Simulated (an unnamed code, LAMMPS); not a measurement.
# How settings change the result for glassy 68TiO2-32SiO2 (mol %) (84 atoms)

One fixed geometry of glassy 68TiO2-32SiO2 (mol %) (84 atoms) is solved on a ladder of settings. A setting counts as converged where the r.m.s. difference of forces stays under 1 % of the r.m.s. force.

Method: Kohn-Sham DFT, PBE, PAW (set soft_2), plane waves, in the unnamed code.

## (1) Starting point

The cell holds 84 atoms: 19 Ti, 9 Si and 56 O. Its edges and angles: a = 10.481 Å, b = 10.481 Å, c = 10.481 Å, α = 90.0°, β = 90.0°, γ = 90.0°. 84 atoms (19 Ti, 9 Si, 56 O) placed at random at 3.07 g/cm³, melted at 4000 K for 10 ps at fixed volume with the Morse and Coulomb pair potential with partial charges (Pedone, Malavasi, Menziani, Cormack and Segre, J. Phys. Chem. B 110, 11780 (2006)). Quenched from 4000 K to 300 K at 10 K/ps and fixed volume, held 10 ps at zero pressure.

Before any run, some limits are plain. The quench rate of 10 K/ps far exceeds what a furnace or splat quench reaches, so expect more defects and frozen-in strain than in a real sample. The starting topology of bonds comes from the classical model, and needn't be the one that DFT or experiment would give. The Brillouin zone is sampled at Γ only, in a cell whose shortest periodic width is 10 Å.

## (2) How the cell was made

A classical potential supplies the starting structure, since it reaches far longer times than DFT.

This step: classical MD, Morse and Coulomb pair potential with partial charges (Pedone, Malavasi, Menziani, Cormack and Segre, J. Phys. Chem. B 110, 11780 (2006)) (LAMMPS 22 Jul 2025 - Update 4).

in.lmp reads:

```
# melt-quench of Ti19Si9O56
units metal
atom_style charge
boundary p p p
region box block 0 10.3641 0 10.3641 0 10.3641
create_box 3 box
mass 1 47.8670   # Ti
mass 2 28.0850   # Si
mass 3 15.9990   # O
create_atoms 1 random 19 290670 NULL overlap 1.5 maxtry 2000
create_atoms 2 random 9 290677 NULL overlap 1.5 maxtry 2000
create_atoms 3 random 56 290684 NULL overlap 1.5 maxtry 2000
pair_style hybrid/overlay pedone 5.5 coul/long 8.0
pair_coeff * * coul/long
pair_coeff 1 3 pedone 0.024235 2.254703 2.708943 1   # Ti-O
pair_coeff 2 3 pedone 0.340554 2.006700 2.100000 1   # Si-O
pair_coeff 3 3 pedone 0.042395 1.379316 3.618701 22   # O-O
set type 1 charge 2.4
set type 2 charge 2.4
set type 3 charge -1.2
kspace_style pppm 1.0e-4
neigh_modify delay 0 every 1 check yes
thermo_style custom step time temp pe press density
thermo_modify norm yes
timestep 0.002
thermo 100
min_style cg
minimize 1e-4 1e-4 200 2000
reset_timestep 0
velocity all create 4000 290671 mom yes dist gaussian
fix lim all nve/limit 0.05
fix lan all langevin 4000 4000 0.2 290672 zero yes
thermo 500
run 1000 post no
# [... 7 lines left out ...]
fix md all nvt temp 4000 300 0.2
run 185000 post no
unfix md
thermo 1666
fix md all npt temp 300 300 0.2 iso 0 0 2
run 5000 post no
unfix md
write_dump all custom glass.dump id type xs ys zs modify sort id
```

Started as:

```bash
lmp -in in.lmp -log none -nocite
```

Numbers of over 12 decimals in the logs are rounded to 6 here.

What it wrote:

```text
LAMMPS (22 Jul 2025 - Update 4)
Created orthogonal box = (0 0 0) to (10.3641 10.3641 10.3641)
Created 19 atoms
Created 9 atoms
Created 56 atoms
PPPM initialization ...
  G vector (1/distance) = 0.38702698
  grid = 12 12 12
  estimated relative force accuracy = 5.4300402e-05
   Step          Time           Temp          PotEng         Press         Density
         0   0              0             -2.7145736      721788.31      3.0699977
        75   0.15           0             -16.080855      44021.147      3.0699977
Minimization stats:
  Stopping criterion = energy tolerance
[... 17 lines left out ...]
[... 1 line left out ...]
   Step          Time           Temp          PotEng         Press         Density
[... 12 lines left out ...]
   Step          Time           Temp          PotEng         Press         Density
[... 1 line left out ...]
    191590   383.18         315.33003     -16.244018     -828.63036      3.0164197
    193256   386.512        294.53092     -16.246911      14435.284      3.006447
    194922   389.844        301.90509     -16.247855      1036.878       2.97534
    196000   392            394.64005     -16.247224      10409.266      2.9685733
```

## (3) Plane-wave single point

The first run fixes the reference, at a cutoff of 420 eV.

input.yaml reads:

```yaml
crystal:
  lattice:
    - [10.48081, 0.0, 0.0]
    - [0.0, 10.48081, 0.0]
    - [0.0, 0.0, 10.48081]
  atoms:
    - { symbol: Ti, position: [0.32624, 0.82516, 0.90412] }
    - { symbol: Ti, position: [0.69018, 0.02924, 0.10551] }
    - { symbol: Ti, position: [0.65011, 0.93212, 0.42322] }
    - { symbol: Ti, position: [0.6892, 0.67086, 0.57249] }
    - { symbol: Ti, position: [0.3782, 0.66264, 0.19406] }
    - { symbol: Ti, position: [0.0516, 0.42382, 0.32926] }
    - { symbol: Ti, position: [0.9964, 0.12947, 0.03487] }
    - { symbol: Ti, position: [0.20288, 0.1391, 0.3083] }
    - { symbol: Ti, position: [0.73782, 0.36954, 0.22757] }
    - { symbol: Ti, position: [0.37264, 0.95776, 0.52708] }
    - { symbol: Ti, position: [0.38439, 0.12062, 0.03385] }
    - { symbol: Ti, position: [0.22527, 0.6825, 0.63779] }
    - { symbol: Ti, position: [0.43602, 0.44709, 0.56699] }
    - { symbol: Ti, position: [0.63367, 0.90429, 0.80844] }
    - { symbol: Ti, position: [0.89204, 0.68894, 0.01567] }
    - { symbol: Ti, position: [0.07298, 0.75383, 0.28374] }
    - { symbol: Ti, position: [0.03169, 0.23353, 0.58454] }
    - { symbol: Ti, position: [0.66912, 0.45453, 0.90482] }
    - { symbol: Ti, position: [0.34938, 0.52946, 0.89679] }
    - { symbol: Si, position: [0.30499, 0.38547, 0.16701] }
    - { symbol: Si, position: [0.95849, 0.51453, 0.64358] }
    - { symbol: Si, position: [0.5753, 0.22864, 0.44543] }
    - { symbol: Si, position: [0.0216, 0.89985, 0.82534] }
    - { symbol: Si, position: [0.95283, 0.95401, 0.52386] }
    - { symbol: Si, position: [0.31852, 0.2041, 0.73338] }
    - { symbol: Si, position: [0.04626, 0.42606, 0.92101] }
    - { symbol: Si, position: [0.73038, 0.20748, 0.70921] }
    - { symbol: Si, position: [0.68334, 0.66772, 0.26139] }
    - { symbol: O, position: [0.69306, 0.40638, 0.06833] }
    - { symbol: O, position: [0.37594, 0.50466, 0.24509] }
    - { symbol: O, position: [0.50968, 0.86248, 0.50563] }
    - { symbol: O, position: [0.87564, 0.20223, 0.66797] }
    - { symbol: O, position: [0.82989, 0.57068, 0.60627] }
    - { symbol: O, position: [0.35401, 0.67323, 0.01553] }
    - { symbol: O, position: [0.02194, 0.08778, 0.48954] }
    - { symbol: O, position: [0.55268, 0.08276, 0.45561] }
    - { symbol: O, position: [0.78282, 0.69331, 0.15306] }
    - { symbol: O, position: [0.15585, 0.28228, 0.39082] }
    - { symbol: O, position: [0.32119, 0.66758, 0.78668] }
    - { symbol: O, position: [0.51999, 0.51532, 0.86275] }
    - { symbol: O, position: [0.54937, 0.12579, 0.0669] }
    - { symbol: O, position: [0.32824, 0.95642, 0.02858] }
    - { symbol: O, position: [0.46367, 0.8819, 0.81872] }
    - { symbol: O, position: [0.6811, 0.92588, 0.97272] }
    - { symbol: O, position: [0.16724, 0.21825, 0.68744] }
    - { symbol: O, position: [0.16337, 0.41458, 0.19368] }
    - { symbol: O, position: [0.89844, 0.35072, 0.27421] }
    - { symbol: O, position: [0.53898, 0.70694, 0.22418] }
    - { symbol: O, position: [0.68582, 0.79214, 0.69332] }
    - { symbol: O, position: [0.68944, 0.51886, 0.29422] }
    - { symbol: O, position: [0.19066, 0.45883, 0.87768] }
    - { symbol: O, position: [0.3674, 0.41721, 0.03587] }
    - { symbol: O, position: [0.34266, 0.17151, 0.88096] }
    - { symbol: O, position: [0.77102, 0.59408, 0.90163] }
    - { symbol: O, position: [0.65484, 0.26247, 0.57374] }
    - { symbol: O, position: [0.98618, 0.91173, 0.66896] }
    - { symbol: O, position: [0.00415, 0.02971, 0.8991] }
    - { symbol: O, position: [0.67014, 0.07045, 0.75236] }
    - { symbol: O, position: [0.70528, 0.73574, 0.40987] }
    - { symbol: O, position: [0.65493, 0.25501, 0.31911] }
    - { symbol: O, position: [0.24616, 0.74064, 0.25456] }
    - { symbol: O, position: [0.0366, 0.59069, 0.33736] }
    - { symbol: O, position: [0.39028, 0.33314, 0.69188] }
    - { symbol: O, position: [0.01096, 0.85, 0.40863] }
    - { symbol: O, position: [0.3057, 0.55414, 0.56532] }
    - { symbol: O, position: [0.9711, 0.43461, 0.77784] }
    - { symbol: O, position: [0.26287, 0.8342, 0.57341] }
    - { symbol: O, position: [0.56485, 0.55808, 0.55984] }
    - { symbol: O, position: [0.45916, 0.3254, 0.44821] }
    - { symbol: O, position: [0.99635, 0.40243, 0.53584] }
    - { symbol: O, position: [0.00706, 0.77195, 0.13064] }
    - { symbol: O, position: [0.32062, 0.22842, 0.18807] }
    - { symbol: O, position: [0.36368, 0.08039, 0.64839] }
    - { symbol: O, position: [0.93814, 0.7975, 0.89115] }
    - { symbol: O, position: [0.80141, 0.96676, 0.49794] }
    - { symbol: O, position: [0.83208, 0.11855, 0.09153] }
    - { symbol: O, position: [0.0236, 0.28333, 0.97887] }
    - { symbol: O, position: [0.66675, 0.95507, 0.25644] }
    - { symbol: O, position: [0.28494, 0.03396, 0.39209] }
    - { symbol: O, position: [0.0735, 0.62162, 0.64482] }
    - { symbol: O, position: [0.09915, 0.10805, 0.17151] }
    - { symbol: O, position: [0.70817, 0.31911, 0.81012] }
    - { symbol: O, position: [0.17284, 0.86344, 0.83883] }
    - { symbol: O, position: [0.98486, 0.53747, 0.00354] }
kpoints:
  mp_grid: { grid: [1, 1, 1] }
hamiltonian:
  xc: pbe
scf:
  occupations: { method: fermi_dirac, width: 0.05 }
output:
  forces: true
  stress: true
  populations: true
  dos:
    method: { smearing: { sigma: 0.15 } }
    de: 0.1
    projected: { site_lists: { O: [O], Si: [Si], Ti: [Ti] } }
  eigenvalues: true
  write_density: true
  write_potential: true
  volumetric_format: npy
```

Started as:

```bash
dft run input.yaml --threads 4 --pin off --max-ram 8192MiB --backend cpu --events-out ev --progress --plain --runs-dir out
```

What it wrote:

```text
Engine: dft, x86_64-unknown-linux-gnu
Pseudopotentials: kind: paw
Pseudopotential: Ti, paw, valence charge 12, recommended cutoff 420 eV (normal), Ti.paw
Pseudopotential: Si, paw, valence charge 4, recommended cutoff 420 eV (normal), Si.paw
Pseudopotential: O, paw, valence charge 6, recommended cutoff 420 eV (normal), O.paw
[... 5 lines on functional and potentials left out ...]
Crystal: 84 atoms, lattice volume = 1151.290 Å³
Basis set: ecut = 420 eV, 22575 PW (Γ), exchange–correlation on 144×144×144 points (8 copies of the dense FFT grid, shifted against one another)
Bands: 384, of which v1, the nominal top of the filled ones, is band 300 counted from 1 (299 counted from 0)
Symmetry: 1 space group operations
Space group: P1 (ITA 1), of the structure as read, at distance tolerance 1.0e-4 Å
k-points: 1
[... 7 lines on functional and potentials left out ...]
Initial density: superposition of atomic densities (neutral atoms: chi_scale 0, normalization atom), corrected by the library's trained network
Initial wavefunctions: pseudopotential atomic-orbital guess
Functional: x = pbe(κ = 0.804, μ = 0.219515), c = pbe(β = 0.066725)
SCF iter   1: F=—  HF=-85089.454213 eV  |F-HF|=—  |Δ(HF+E_count)|=         —  Δρ=4.02e-3  dr2=2.08e-1  ethr=1.77e-3  ⟨swp⟩=6.0  Hψ=1465  notcnv=0  defer=28
preconditioner: auto → Resta (q_TF=auto, 2.447 Å⁻¹)  ε∞=5.5  [insulator: Δε(μ)=2.342 eV  Ē_g=10.896 eV  σ=0.050 eV  W_gap=1.00  n_scr=256 (ndim 8)  ℏωp=23.2 eV  f_vac=0.152  D(μ)=0.00/eV (n_scr^D=0)  ε∞_Penn≈5.5]
SCF iter   2: F=—  HF=-85089.438751 eV  |F-HF|=—  |Δ(HF+E_count)|=   1.55e-2  Δρ=2.07e-3  dr2=4.70e-2  ethr=3.47e-5  ⟨swp⟩=2.0  Hψ=590  notcnv=0  defer=75
SCF iter   3: F=—  HF=-85089.437848 eV  |F-HF|=—  |Δ(HF+E_count)|=   9.04e-4  Δρ=1.06e-3  dr2=1.90e-2  ethr=7.83e-6  ⟨swp⟩=2.0  Hψ=489  notcnv=0  defer=75
SCF iter   4: F=—  HF=-85089.437132 eV  |F-HF|=—  |Δ(HF+E_count)|=   7.16e-4  Δρ=5.69e-4  dr2=5.16e-3  ethr=3.17e-6  ⟨swp⟩=2.0  Hψ=568  notcnv=0  defer=75
SCF iter   5: F=—  HF=-85089.436485 eV  |F-HF|=—  |Δ(HF+E_count)|=   6.46e-4  Δρ=2.44e-4  dr2=8.93e-4  ethr=8.60e-7  ⟨swp⟩=2.0  Hψ=483  notcnv=0  defer=75
SCF iter   6: F=—  HF=-85089.436553 eV  |F-HF|=—  |Δ(HF+E_count)|=   6.77e-5  Δρ=1.49e-4  dr2=2.97e-4  ethr=1.49e-7  ⟨swp⟩=2.0  Hψ=485  notcnv=0  defer=75
SCF iter   7: F=—  HF=-85089.436590 eV  |F-HF|=—  |Δ(HF+E_count)|=   3.68e-5  Δρ=5.94e-5  dr2=4.31e-5  ethr=4.94e-8  ⟨swp⟩=2.0  Hψ=541  notcnv=0  defer=75
SCF iter   8: F=—  HF=-85089.438442 eV  |F-HF|=—  |Δ(HF+E_count)|=   1.85e-3  Δρ=3.00e-5  dr2=1.21e-5  ethr=7.18e-9  ⟨swp⟩=3.0  Hψ=664  notcnv=0  defer=75
SCF iter   9: F=—  HF=-85089.438446 eV  |F-HF|=—  |Δ(HF+E_count)|=   4.83e-6  Δρ=1.39e-5  dr2=2.69e-6  ethr=2.01e-9  ⟨swp⟩=2.0  Hψ=488  notcnv=0  defer=75
SCF iter  10: F=—  HF=-85089.438448 eV  |F-HF|=—  |Δ(HF+E_count)|=   1.46e-6  Δρ=7.70e-6  dr2=8.32e-7  ethr=4.48e-10  ⟨swp⟩=2.0  Hψ=498  notcnv=0  defer=75
SCF iter  11: F=—  HF=-85089.438448 eV  |F-HF|=—  |Δ(HF+E_count)|=   3.32e-7  Δρ=2.97e-6  dr2=1.23e-7  ethr=1.39e-10  ⟨swp⟩=2.0  Hψ=498  notcnv=0  defer=75
SCF iter  12: F=-85089.438448 eV  HF=-85089.438448 eV  |F-HF|=8.03e-9  |Δ(HF+E_count)|=   8.58e-8  Δρ=1.84e-6  dr2=4.55e-8  ethr=1.67e-11  ⟨swp⟩=14.0  Hψ=2651  notcnv=0
SCF 1 converged in 12 iterations: F = -85089.438448 eV  dr2 = 4.55e-8
  greatest PAW one-centre occupation: 0.999 electrons in one spin orbital (limit 2), on the Ti atom at site 14 (counted from 0), in its partial waves of l = 0
SCF converged after 12 iterations
Free energy (F): -85089.438448 eV
Harris-Foulkes:  -85089.438448 eV  (|F-HF|=8.03e-9)
Internal energy: -85089.438448 eV  (E = F + TS)
E sigma→0 (E₀):  -85089.438448 eV
Fermi energy:    5.809648 eV
--- Per-component energies (eV) ---
  E_band       = -6147.488256
  E_kinetic    = 15504.100846
  E_local      = -51600.407374  (includes V_loc(G=0)·N_el)
  E_nonlocal   = 2978.429191
  E_hartree    = 20131.630980
  E_xc         = -6510.903901
  E_vxc        = -8047.678063  (∫ρ·V_xc dr)
  E_paw        = -33364.089977  (= ΣΔE_a)
  E_vpaw       = -5245.339742  (= ΣTr[D̂ρ^β])
  E_aug_tail   = 0.141718  (compensation charges beyond the density's cutoff)
  E_ewald      = -32228.339930
  E_smearing   = -0.000000  (= −TS)
  E_closure    = -0.000000  (closes the sum)
  Σ components = -85089.438448   (vs F -85089.438448, Δ=0.00e0)
--- Forces (eV/Å), atoms counted from 1 ---
  atom   1  Ti     0.10221294    -0.47909040     0.69555111
  atom   2  Ti    -0.75161636     0.57905732    -0.55014324
  atom   3  Ti    -0.05875077     0.71138798     0.55842849
  atom   4  Ti     0.80687055    -1.00110928     0.25217357
  atom   5  Ti     0.57447576    -0.13357078    -1.21848583
  atom   6  Ti    -1.43387174    -1.55930734    -0.24126909
  atom   7  Ti    -0.71238716    -0.12716145     1.34834026
  atom   8  Ti    -2.54920556     3.67889457    -2.07741387
  atom   9  Ti    -0.18218779     1.13117056    -0.50850726
  atom  10  Ti    -0.47877378     1.20436712     0.54324875
  atom  11  Ti    -0.36197071    -0.71515637     1.91474329
  atom  12  Ti     1.80852978     0.39434572     1.27348060
  atom  13  Ti     0.02231114    -1.29617921     0.24032128
  atom  14  Ti    -0.25272422     2.52340190    -0.11171447
[...]
atom  83  O     -0.19074268    -0.07345897    -0.62142440
  atom  84  O      0.12564701     0.75624046     1.32980331
  max |Σ_I F_I| component: 6.86e-5 eV/Å
--- Stress (GPa, compression-positive) ---
        9.608137      -0.636830      -0.881036
       -0.636829       8.042368      -0.758761
       -0.881037      -0.758761       6.453143
  P = ⅓ Tr σ = 8.0345 GPa (80.345 kbar)
--- Band table (eV) ---
  k-point 0: bands = ["-52.3935", "-52.3884", "-52.2987", "-52.2709", [... 368 levels ...], "9.9690", "9.9997", "10.0236", "10.0662", "10.1911", "10.2520", "10.3142", "10.3925", "10.4322", "10.5167", "10.5246", "10.5793"]
--- Löwdin populations: 84 sites ---
  site symbol       q [e]
     0     Ti     10.6244
     1     Ti     10.6702
     2     Ti     10.6320
[...]
83      O      6.7185
  spilling = 0.005939 (of n_electrons = 600.000000)
```

Elapsed: 14 s, on 4 threads of INTEL XEON PLATINUM 8581C at 2.10GHz (Emerald Rapids), shared host; peak memory 1.6 GiB.

Read from the output:

| Item | Value |
| --- | --- |
| free energy | -85089.4384 eV |
| free energy per atom | -1012.9695 eV/atom |
| SCF cycles | 12 |
| pressure | 8.035 GPa |
| r.m.s. force component | 1.13 eV/Å |
| longest force | 4.934 eV/Å |
| Fermi energy | 5.81 eV |
| gap (highest filled to lowest empty level) | 2.197 eV |
| spilling of the projection | 0.005939 |

The r.m.s. force component of 1.1 eV/Å and the pressure of 8.0 GPa set the scale for the differences below.

## (4) Dispersion D3(BJ)

Semilocal functionals miss long-range dispersion, so a term for it is added. Such a term doesn't depend on the density, so the levels stay.

This step: Kohn-Sham DFT, PBE+D3(BJ), PAW (set soft_2), plane waves (unnamed code).

input.yaml: that of step 3 with these lines changed.

```diff
@@ -11,2 +11,3 @@
   xc: pbe
+  dispersion: d3bj
 scf:
@@ -22,4 +23 @@
   eigenvalues: true
-  write_density: true
-  write_potential: true
-  volumetric_format: npy
```

What it wrote:

```text
[...]
Crystal: 84 atoms, lattice volume = 1151.290 Å³
Basis set: ecut = 420 eV, 22575 PW (Γ), exchange–correlation on 144×144×144 points (8 copies of the dense FFT grid, shifted against one another)
Bands: 384, of which v1, the nominal top of the filled ones, is band 300 counted from 1 (299 counted from 0)
Symmetry: 1 space group operations
[...]
k-points: 1
[...]
SCF iter   1: F=—  HF=-85103.546998 eV  |F-HF|=—  |Δ(HF+E_count)|=         —  Δρ=4.02e-3  dr2=2.08e-1  ethr=1.77e-3  ⟨swp⟩=6.0  Hψ=1465  notcnv=0  defer=28
[...]
SCF iter  11: F=—  HF=-85103.531234 eV  |F-HF|=—  |Δ(HF+E_count)|=   3.32e-7  Δρ=2.97e-6  dr2=1.23e-7  ethr=1.39e-10  ⟨swp⟩=2.0  Hψ=498  notcnv=0  defer=75
SCF iter  12: F=-85103.531234 eV  HF=-85103.531234 eV  |F-HF|=8.03e-9  |Δ(HF+E_count)|=   8.62e-8  Δρ=1.84e-6  dr2=4.55e-8  ethr=1.67e-11  ⟨swp⟩=10.0  Hψ=1648  notcnv=0
SCF 1 converged in 12 iterations: F = -85103.531234 eV  dr2 = 4.55e-8
[...]
SCF converged after 12 iterations
Free energy (F): -85103.531234 eV
[...]
Internal energy: -85103.531234 eV  (E = F + TS)
E sigma→0 (E₀):  -85103.531234 eV
Fermi energy:    5.809648 eV
[...]
Σ components = -85103.531234   (vs F -85103.531234, Δ=0.00e0)
--- Forces (eV/Å), atoms counted from 1 ---
  atom   1  Ti     0.09313309    -0.47995309     0.69181947
  atom   2  Ti    -0.75229214     0.57112875    -0.54518470
  atom   3  Ti    -0.05669425     0.72312516     0.56174385
  atom   4  Ti     0.81386559    -1.01253252     0.25852352
[...]
atom  84  O      0.13134645     0.75380749     1.33566078
  max |Σ_I F_I| component: 6.74e-5 eV/Å
--- Stress (GPa, compression-positive) ---
        7.447027      -0.643704      -0.884597
       -0.643703       5.926940      -0.748142
       -0.884597      -0.748142       4.329416
  P = ⅓ Tr σ = 5.9011 GPa (59.011 kbar)
--- Band table (eV) ---
[...]
--- Löwdin populations: 84 sites ---
  site symbol       q [e]
     0     Ti     10.6244
     1     Ti     10.6702
     2     Ti     10.6320
[...]
83      O      6.7185
  spilling = 0.005939 (of n_electrons = 600.000000)
```

The job ended after 13 s (4 threads; peak memory 1.6 GiB).

Forces differ from the reference by 5.2 meV/Å r.m.s., 0.46 % of their size; the pressure by -2.1 GPa.

(Continued in part 2 of 3.)

[Logs are printed without paths, hosts, clocks, repeated set-up lines and the standing remarks that a program may print on its own settings, such as how far it seeks lower states.]

[Hosts, paths, dates, database ids (printed as entryN), source tags and the programs' standing remarks are cut or masked in the printed files.]
